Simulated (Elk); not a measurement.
## Optical spectrum of BaF2 (Frankdicksonite), level by level

How far do the settings move the optical read-outs of BaF2 (Frankdicksonite)?

Calculated with Elk 11.2.3 (patched build); DFT, PBE, all-electron APW+lo, Dirac cores, scalar-relativistic bands, independent-particle optical response without local fields.

This is a report of a sequence of runs, with most program output left out.

### 1. Starting point

Symmetry: Fm-3m, No. 225, cubic system. Conventional cell: a = 6.200 Å, b = 6.200 Å, c = 6.200 Å, α = 90.00°, β = 90.00°, γ = 90.00°. Ba has 8 F at 2.68 Å nearest. F has 4 Ba at 2.68 Å nearest. Farther neighbours and most contacts between anions are not listed.

### 2. Ground state

First the ground state: is it a metal or has it a gap?

This step: DFT, PBE, all-electron APW+lo, Dirac cores, scalar-relativistic bands, ground state (Elk 11.2.3 (patched build)).

The input, elk.in:

```
tasks
  0
  120

xctype
  20

nempty
  14

lorbcnd
  .true.

rgkmax
  7.0

swidth
  0.0018375

maxscl
  100

epsengy
  1e-05

sppath
  './'

avec
  0.000000000000 5.858245472646 5.858245472646
  5.858245472646 0.000000000000 5.858245472646
  5.858245472646 5.858245472646 0.000000000000

atoms
  2
  'Ba.in'
  1
  0.000000000000 0.000000000000 0.000000000000   0.000 0.000 0.000
  'F.in'
  2
  0.750000000000 0.750000000000 0.750000000000   0.000 0.000 0.000
  0.250000000000 0.250000000000 0.250000000000   0.000 0.000 0.000

ngridk
  9 9 9
```

Command:

```sh
$ OMP_NUM_THREADS=4 elk
```

Elapsed: 13 s, on 4 threads of Arm Neoverse V2, shared host; peak memory 0.14 GiB; 42 s of CPU time.

This step gave:

- total energy: -8339 Ha
- Fermi energy: 1.551 eV
- DOS at the Fermi level: 2.00e-9 states/eV/cell
- gap on the k-mesh: 6.861 eV
- direct gap on the mesh: 6.959 eV

There is a gap, 6.86 eV on this mesh (points off the mesh can give less), so no carriers' term is needed.

### 3. Independent particles

The spectrum is a sum over vertical transitions between filled and empty bands at the fixed density, so many empty bands are needed.

This step: DFT, PBE, all-electron APW+lo, Dirac cores, scalar-relativistic bands, independent-particle optical response without local fields (Elk 11.2.3 (patched build)).

Edit elk.in of step 2 so:

```diff
@@ -1,4 +1,6 @@
 tasks
-  0
-  120
+  121
+
+optcomp
+  1 1
 
@@ -17,9 +19,7 @@
 swidth
-  0.0018375
+  0.0036749
 
-maxscl
-  100
-
-epsengy
-  1e-05
+wplot
+  400 100 0
+  0.0 0.80849
```

Command:

```sh
$ OMP_NUM_THREADS=4 elk
```

The job ended after 2.2 s (4 threads; peak memory 0.04 GiB).

Read-outs, printed or worked out from the files:

- electronic dielectric constant ε∞, mean over x, y and z (by symmetry where fewer were run): 2.480
- main peak of Im epsilon, first axis: 19.60 eV

The Im ε, E ∥ x has structure finer than the step of the table below, so its rows give means over 1 eV, whole bins alone (the curve runs from 0 to 21.9 eV). Peaks (eV: height): 9.9: 4.3, 10.4: 3.85, 11.9: 2.90, 13.5: 1.67, 15.7: 2.13, 17.5: 4.37, 19.6: 4.37.

Values under the direct gap are tails of Lorentzian lines. Table of Im ε, E ∥ x by photon energy; means over each step:

```csv
photon energy (eV),"Im ε, E ∥ x"
1,0.00195
2,0.00412
3,0.00684
4,0.0107
5,0.0171
6,0.0315
7,0.196
8,0.813
9,1.60
10,3.77
11,2.41
12,2.03
13,1.18
14,1.28
15,1.07
16,1.66
17,2.39
18,3.36
19,1.75
20,2.30
21,1.21
```

### 4. RPA with local fields

Local fields let the induced charge screen the field inside the cell, which as a rule lowers ε, most along directions where the density is uneven.

This step: DFT, PBE, all-electron APW+lo, Dirac cores, scalar-relativistic bands, RPA, optical limit (Elk 11.2.3 (patched build)).

Edit elk.in of step 3 so:

```diff
@@ -1,3 +1,9 @@
 tasks
-  121
+  320
+
+fxctype
+  1
+
+gmaxrf
+  2.2
```

Command:

```sh
$ OMP_NUM_THREADS=4 elk
```

Run time: 8.8 min. Hardware: 4 threads; peak memory 0.13 GiB; 32 min of CPU time.

This step gave:

```
electronic dielectric constant ε∞, mean over x, y and z (by symmetry where fewer were run) : 2.238
main peak of Im epsilon, first axis                                                        : 9.732 eV
```

The runs together. Table of Im ε by photon energy; read off at these points:

```csv
photon energy (eV),base run,RPA with local fields
0.00,0,-
0.50,9.6e-4,8.2e-4
1.00,0.00194,0.00165
1.50,0.00297,0.00254
2.00,0.00410,0.00351
2.50,0.00535,0.00459
3.00,0.00680,0.00584
3.50,0.00850,0.00732
4.00,0.0106,0.00915
4.50,0.0133,0.0115
5.00,0.0168,0.0146
5.50,0.0219,0.0192
6.00,0.0301,0.0265
6.50,0.0470,0.0418
7.00,0.144,0.131
7.50,0.343,0.312
8.00,0.775,0.708
8.50,1.03,0.930
9.00,1.66,1.44
9.50,2.90,2.70
9.74,4.20,3.90
9.90,4.30,3.84
10.00,4.12,3.74
10.40,3.84,3.42
10.50,3.60,3.24
11.00,2.26,2.07
11.50,1.34,1.20
11.88,2.90,2.52
11.94,2.86,2.59
12.00,2.58,2.41
12.50,1.46,1.42
13.00,1.01,0.913
13.50,1.66,1.46
14.00,1.27,1.17
14.50,0.989,0.946
15.00,0.932,0.787
15.50,1.73,0.961
16.00,1.86,0.768
16.50,1.07,0.505
17.00,2.33,0.513
17.50,4.33,0.647
18.00,3.07,0.649
18.50,2.38,0.741
19.00,1.10,1.39
19.50,3.76,0.542
19.58,4.37,0.572
20.00,2.04,0.662
20.50,0.993,0.956
21.00,1.34,1.65
21.50,1.06,1.92
```

ε∞ goes from 2.48 to 2.24 and the main peak, at 19.6 eV before, now lies at 9.73 eV, at 35 times the base run's time with the bands' step included (this step alone took 8.8 min, against 2.2 s).

### 5. ALDA kernel

The adiabatic LDA kernel adds short-range exchange and correlation to the response; in crystals it binds no excitons.

This step: DFT, PBE, all-electron APW+lo, Dirac cores, scalar-relativistic bands, linear-response TDDFT with the ALDA kernel, optical limit (Elk 11.2.3 (patched build)).

Edit elk.in of step 4 so:

```diff
@@ -4,3 +4,3 @@
 fxctype
-  1
+  3
```

Command:

```sh
$ OMP_NUM_THREADS=4 elk
```

It took 9 min on 4 threads; peak memory 0.12 GiB; 33 min of CPU time.

Read-outs, printed or worked out from the files:

- electronic dielectric constant ε∞, mean over x, y and z (by symmetry where fewer were run): 2.295
- main peak of Im epsilon, first axis: 9.694 eV

The Im ε has structure finer than the step of the table below, so its rows give means over 1 eV, whole bins alone (the curve runs from 0.0550 to 21.9 eV). Peaks (eV: height): RPA with local fields 9.7: 3.91, 10.4: 3.43, 11.9: 2.61, 13.5: 1.48, 19.0: 1.50, 21.6: 1.96; ALDA kernel 9.7: 4.31, 11.9: 2.64, 13.5: 1.54, 18.6: 1.38, 21.1: 2.75.

The runs together. Table of Im ε by photon energy; means over each step:

```csv
photon energy (eV),RPA with local fields,ALDA kernel
1,0.00166,0.00177
2,0.00353,0.00377
3,0.00588,0.00629
4,0.00923,0.00992
5,0.0149,0.0161
6,0.0278,0.0306
7,0.179,0.209
8,0.736,0.870
9,1.43,1.66
10,3.42,3.51
11,2.22,2.07
12,1.86,1.88
13,1.08,1.09
14,1.18,1.20
15,0.864,0.925
16,0.799,0.921
17,0.533,0.647
18,0.701,0.908
19,0.935,0.882
20,0.676,0.895
21,1.56,2.28
```

Against “RPA with local fields”: ε∞ goes from 2.24 to 2.29 and the main peak goes from 9.73 to 9.69 eV, at about the same cost with the bands' step included (this step alone took 9 min, against 8.8 min).

### 6. Runs side by side

Times include the step that made the bands; memory is that of the last step alone.

Times are for 4 threads of Arm Neoverse V2, shared host. The series side by side:

```csv
no.,run,"main peak of Im epsilon, first axis (eV)","electronic dielectric constant ε∞, mean over x, y and z (by symmetry where fewer were run)",time,memory (GiB)
1,independent particles,19.60,2.480,16 s,0.04
2,RPA with local fields,9.732,2.238,9 min,0.13
3,ALDA kernel,9.694,2.295,9.2 min,0.12
```

### 7. What came out

| Item | Value |
| --- | --- |
| electronic dielectric constant ε∞, mean over x, y and z (by symmetry where fewer were run) (independent particles) | 2.48 |
| main peak of Im epsilon, first axis | 19.6 eV |

What this shows: ε∞ moves most in “RPA with local fields” (-10 %) and “ALDA kernel, local fields included” (-7 %). On the mesh the gap is 6.86 eV and the least direct gap 6.96 eV, so on this mesh the band edges lie at different points. In the base spectrum excitons and phonon-assisted transitions are missing, and so are local fields; PBE gaps are as a rule too small, which pulls the onset down and ε∞ up. Spin-orbit coupling is left out although heavy atoms are present. The sum runs over mesh points, so small or evenly spaced maxima can still be ripples of the mesh.

[Machine, clock and banner lines and Python warnings are left out of the logs.]

[Logs are printed without paths, hosts, clocks, repeated set-up lines and the standing remarks that a program may print on its own settings, such as how far it seeks lower states.]

[Hosts, paths, dates, database ids (printed as entryN), source tags and the programs' standing remarks are cut or masked in the printed files.]
